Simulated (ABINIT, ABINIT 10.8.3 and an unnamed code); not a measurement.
## ZnSiAs2 (I-42d): one GW calculation in two programs

At matched settings, how closely do two programs agree for ZnSiAs2 (I-42d)?

Program: ABINIT 10.8.3 and the unnamed code. Level of theory: LDA and many-body steps on it, plane waves. Results are calculated unless marked as measured.

Most raw output is cut from this account.

### 1. Starting point

Symmetry: I-42d, No. 122, tetragonal system. The conventional cell has a = 5.607 Å, b = 5.607 Å, c = 10.939 Å, α = 90.00°, β = 90.00°, γ = 90.00°. Nearest to Zn lie 4 As at 2.45 Å. Nearest to Si lie 4 As at 2.37 Å. Nearest to As lie 2 Si at 2.37 Å and 2 Zn at 2.45 Å. Farther neighbours are not listed.

The cell and positions are those that the Materials Project relaxed with its own functionals (PBE, PBE+U or r2SCAN), kept fixed.

### 2. Empty states on the mesh, 2×2×2 mesh, 383 bands

This step: ABINIT 10.8.3; DFT, LDA, plane waves, norm-conserving pseudopotentials.

The sums over transitions need many empty states on a uniform mesh; this step solves for them.

run.abi

```
acell 3*1.0 Angstrom
rprim 
  -2.803481440100 2.803481440100 5.469340040600
  2.803481440100 -2.803481440100 5.469340040600
  2.803481440100 2.803481440100 -5.469340040600
ntypat 3
znucl 30 14 33
natom 8
typat 1 1 2 2 3 3 3 3
xred 
  0.000000000000 0.000000000000 0.000000000000
  0.750000000000 0.250000000000 0.500000000000
  0.500000000000 0.500000000000 0.000000000000
  0.250000000000 0.750000000000 0.500000000000
  0.875000000000 0.862208280000 0.487208280000
  0.137791720000 0.625000000000 0.012791720000
  0.612208280000 0.125000000000 0.987208280000
  0.375000000000 0.387791720000 0.512791720000
pp_dirpath "pseudos"
pseudos "Zn.upf, Si.upf, As.upf"
ecut 44
ngkpt 2 2 2
nshiftk 1
shiftk 0 0 0
kptopt 1
chksymbreak 0
iscf -2
irdden 1
istwfk *1
nband 383
nbdbuf 34
tolwfr 1e-09
nstep 60
prtvol 0
indata_prefix "in"
outdata_prefix "out"
tmpdata_prefix "tmp"
```

The run is started by

```sh
> OMP_NUM_THREADS=4 mpirun -n 4 abinit run.abi > log
```

Numbers from this step:

```yaml
gap: 0.9334 eV
k_of_the_valence_top: 0, 0, 0
k_of_the_conduction_bottom: 0, 0, 0
least_direct_gap: 0.9334 eV
k_points_computed: 4
lowest_point_of_the_top_converged_band_above_the_valence_top: 71.1553 eV
```

On this mesh the gap is 0.933 eV.

The density comes from a self-consistent run that is not shown.

### 3. Screening, 2×2×2 mesh, 183 bands, screening to 114.3 eV

The RPA dielectric matrix is built and inverted for each q.

This step: RPA screening on LDA, plane waves, norm-conserving pseudopotentials.

Changes to run.abi since step 2:

```diff
@@ -26,10 +26,11 @@
 chksymbreak 0
-iscf -2
-irdden 1
 istwfk *1
-nband 383
-nbdbuf 34
-tolwfr 1e-09
-nstep 60
-prtvol 0
+occopt 1
+irdwfk 1
+optdriver 3
+nband 183
+ecuteps 4.2
+inclvkb 2
+awtr 1
+symchi 1
 indata_prefix "in"
@@ -37 +38,2 @@
 tmpdata_prefix "tmp"
+gwmem 10
```

The run is started by

```sh
> OMP_NUM_THREADS=1 mpirun -n 16 abinit run.abi > log
```

This step gave:

* ε∞ with local fields, on this mesh, along the program's q direction: 42.50
* the same without local fields: 45.87
* plasma frequency: 33.51 eV
* plane waves in the screening matrix: 461

Local fields lower ε∞ by 7 %. On a Γ-centred mesh this coarse the value itself is usually too large, while a short band sum pulls it down.

### 4. ABINIT, norm-conserving, Godby-Needs plasmon pole

The self-energy is evaluated for the states that the input lists, and the levels follow from it, in one-shot runs by the linearised quasiparticle equation.

This step: G0W0 on LDA, plane waves, norm-conserving pseudopotentials.

Changes to run.abi since step 3:

```diff
@@ -29,8 +29,15 @@
 irdwfk 1
-optdriver 3
+optdriver 4
 nband 183
+gwcalctyp 0
+ecutsigx 44
+symsigma 1
+nkptgw 1
+kptgw 
+  0.0000000000 0.0000000000 0.0000000000
+bdgw 
+  68 72
 ecuteps 4.2
-inclvkb 2
-awtr 1
-symchi 1
+irdscr 1
+ppmodel 1
 indata_prefix "in"
@@ -38,2 +45,2 @@
 tmpdata_prefix "tmp"
-gwmem 10
+gwmem 00
```

Numbers from this step:

- G0W0 gap on the points computed: 1.132 eV
- starting gap on the mesh: 0.9334 eV
- k of the valence top: 0, 0, 0
- k of the conduction bottom: 0, 0, 0
- Z at the valence top: 0.801
- Z at the conduction bottom: 0.812
- least direct G0W0 gap on the computed points: 1.132 eV

The gap on the mesh goes from 0.93 eV to 1.13 eV, a correction of +0.20 eV.

### 5. The unnamed code, norm-conserving, Godby-Needs plasmon pole

This step: unnamed code; G0W0 on LDA, plane waves, norm-conserving pseudopotentials.

G0W0 replaces the xc potential by the self-energy, built once from these orbitals. Only a window of levels is corrected, while the sums run over the empty bands that the input names.

input.yaml

```yaml
crystal:
  lattice:
    - [-2.8034814401, 2.8034814401, 5.4693400406]
    - [2.8034814401, -2.8034814401, 5.4693400406]
    - [2.8034814401, 2.8034814401, -5.4693400406]
  atoms:
    - { symbol: Zn, position: [0.0, 0.0, 0.0] }
    - { symbol: Zn, position: [0.75, 0.25, 0.5] }
    - { symbol: Si, position: [0.5, 0.5, 0.0] }
    - { symbol: Si, position: [0.25, 0.75, 0.5] }
    - { symbol: As, position: [0.875, 0.86220828, 0.48720828] }
    - { symbol: As, position: [0.13779172, 0.625, 0.01279172] }
    - { symbol: As, position: [0.61220828, 0.125, 0.98720828] }
    - { symbol: As, position: [0.375, 0.38779172, 0.51279172] }
kpoints:
  mp_grid: { grid: [2, 2, 2] }
hamiltonian:
  xc: lda
  pseudopotentials: { kind: nc, accuracy: stringent }
scf:
  occupations: { method: fixed }
gw:
  n_empty_bands: 113
  ecut_chi: 114.29
  qp_bands: [v2, c2]
  qp_kpoints: [[0.0, 0.0, 0.0]]
  screening: { model: godby_needs }
  pair_densities: pseudo
  plasmon_pole_fit_frequency: 33.5063
basis:
  ecutwfc: 1197.3
```

The run is started by

```sh
> dft run input.yaml --threads 16 --pin off --max-ram 29491MiB --backend cpu --events-out ev --progress --plain --runs-dir out
```

Run time: 12 s. Hardware: 16 threads; peak memory 2 GiB; 2.5 min of CPU time.

This step gave:

```yaml
g0w0_gap_on_the_points_computed: 1.144 eV
starting_gap_on_the_mesh: 0.9197 eV
z_at_the_valence_top: 0.7864
z_at_the_conduction_bottom: 0.7974
k_of_the_valence_top: 0, 0, 0
k_of_the_conduction_bottom: 0, 0, 0
gap_by_the_linearised_equation: 1.145 eV
```

Against G0W0 in ABINIT (2×2×2 mesh, 183 bands, screening to 114.3 eV, Godby-Needs plasmon pole), the gap moves by +0.012 eV.

### 6. The unnamed code, PAW, contour deformation

This step: G0W0 on LDA, plane waves, PAW.

Changes to input.yaml since step 5:

```diff
@@ -18,3 +18,2 @@
   xc: lda
-  pseudopotentials: { kind: nc, accuracy: stringent }
 scf:
@@ -26,6 +25,2 @@
   qp_kpoints: [[0.0, 0.0, 0.0]]
-  screening: { model: godby_needs }
-  pair_densities: pseudo
-  plasmon_pole_fit_frequency: 33.5063
-basis:
-  ecutwfc: 1197.3
+  screening: { model: contour_deformation }
```

Wall time 4.3 s (16 threads); peak memory 0.8 GiB; 44 s of CPU time.

Numbers from this step:

```
G0W0 gap on the points computed : 1.257 eV
starting gap on the mesh        : 0.9276 eV
Z at the valence top            : 0.7531
Z at the conduction bottom      : 0.7670
k of the valence top            : 0, 0, 0
k of the conduction bottom      : 0, 0, 0
gap by the linearised equation  : 1.262 eV
```

Against G0W0 in ABINIT (2×2×2 mesh, 183 bands, screening to 114.3 eV, Godby-Needs plasmon pole), the gap moves by +0.125 eV.

### 7. The unnamed code, norm-conserving, contour deformation

This step: G0W0 on LDA, plane waves, norm-conserving pseudopotentials.

Changes to input.yaml since step 6:

```diff
@@ -18,2 +18,3 @@
   xc: lda
+  pseudopotentials: { kind: nc, accuracy: stringent }
 scf:
@@ -26 +27,4 @@
   screening: { model: contour_deformation }
+  pair_densities: pseudo
+basis:
+  ecutwfc: 1197.3
```

The job ended after 13 s (16 threads; peak memory 2 GiB; 2.9 min of CPU time).

This step gave:

```
G0W0 gap on the points computed : 1.166 eV
starting gap on the mesh        : 0.9197 eV
k of the valence top            : 0, 0, 0
k of the conduction bottom      : 0, 0, 0
gap by the linearised equation  : 1.171 eV
```

Against G0W0 in the unnamed code (2×2×2 mesh, 159 bands, screening to 114.29 eV, contour deformation), the gap moves by −0.090 eV.

### 8. The runs together

Times are wall times on the hardware named with each run, good to a factor of about two.

```
                                              run   mesh  bands  screening cutoff (eV)  DFT gap (eV)  gap on the mesh (eV)  direct (eV)  ε∞ used    time
ABINIT, norm-conserving, Godby-Needs plasmon pole  2×2×2    183                  114.3         0.933                 1.132        1.132    42.50       -
unnamed code, norm-conserving, Godby-Needs plasmon pole  2×2×2    183                 114.29         0.920                 1.144            -    47.17    12 s
                unnamed, PAW, contour deformation  2×2×2    159                 114.29         0.928                 1.257            -    46.44   4.3 s
    unnamed, norm-conserving, contour deformation  2×2×2    183                 114.29         0.920                 1.166            -    47.17    13 s
```

### 9. Summary of results

```json
{
 "ABINIT, norm-conserving, Godby-Needs plasmon pole": "1.132 eV",
 "unnamed code, norm-conserving, Godby-Needs plasmon pole": "1.144 eV",
 "unnamed code, PAW, contour deformation": "1.257 eV",
 "unnamed code, norm-conserving, contour deformation": "1.166 eV",
 "known limits": "not at the basis limit; mesh may overstate the screening; no spin-orbit coupling; coarse k mesh"
}
```

In words: unnamed code, norm-conserving, Godby-Needs plasmon pole lies +0.012 eV from ABINIT, norm-conserving, Godby-Needs plasmon pole; the starts differ by −0.014 eV and the shifts by +0.026 eV. The unnamed code, PAW, contour deformation lies +0.125 eV from ABINIT, norm-conserving, Godby-Needs plasmon pole; the starts differ by −0.006 eV and the shifts by +0.130 eV. The unnamed code solves the quasiparticle equation for its root while ABINIT linearises it; linearised, the unnamed code gives 1.263 eV, +0.131 eV from ABINIT. The unnamed code, norm-conserving, contour deformation lies +0.034 eV from ABINIT, norm-conserving, Godby-Needs plasmon pole; the starts differ by −0.014 eV and the shifts by +0.048 eV. The unnamed code solves the quasiparticle equation for its root while ABINIT linearises it; linearised, the unnamed code gives 1.171 eV, +0.039 eV from ABINIT. Rows with PAW differ in potentials and in the treatment of core-valence exchange; only pairs with norm-conserving files and the same frequency model test the programs themselves. The unnamed code builds its density on the GW mesh itself and its time holds the whole chain; ABINIT read a density from a denser mesh. Bands and cutoff are finite, so the gap is not at the basis limit. The miss can reach some tenths of an eV and take either sign; the mesh is an error of its own. In the G0W0 runs levels were corrected at 1 k point alone, so a gap called «on the mesh» is the least over those, and an edge elsewhere would be missed. The 2×2×2 mesh is coarse for this cell (its supercell is 14 Å along the shortest edge). The RPA ε∞ on it, from the LDA start, is 42.62 and 56.26; such meshes misread the long-range screening, most where the gap is narrow. The RPA ε∞ on this mesh reaches over 25; with a narrow direct gap a coarse mesh can overstate it, and the correction is then too small. The many-body steps are scalar-relativistic: spin-orbit coupling is not in them.

[Paths, hosts, dates, memory and timing lines, banners, echoed tables and standing remarks are left out of the program output.]

[Logs are printed without paths, hosts, clocks, repeated set-up lines and the standing remarks that a program may print on its own settings, such as how far it seeks lower states.]

[Runs of the session that timed out or met a known fault of the program may be left out.]

[Hosts, paths, dates, database ids (printed as entryN), source tags and the programs' standing remarks are cut or masked in the printed files.]

[G0W0 gaps are taken among the corrected bands and points alone; a level outside them can change the order at an edge.]

[Where the unnamed code stands beside ABINIT at settings called matched, ABINIT's density can come from a denser mesh and the files from another edition; pairs whose starting gaps differed by over 0.03 eV were left out, so agreement reads better than it is.]
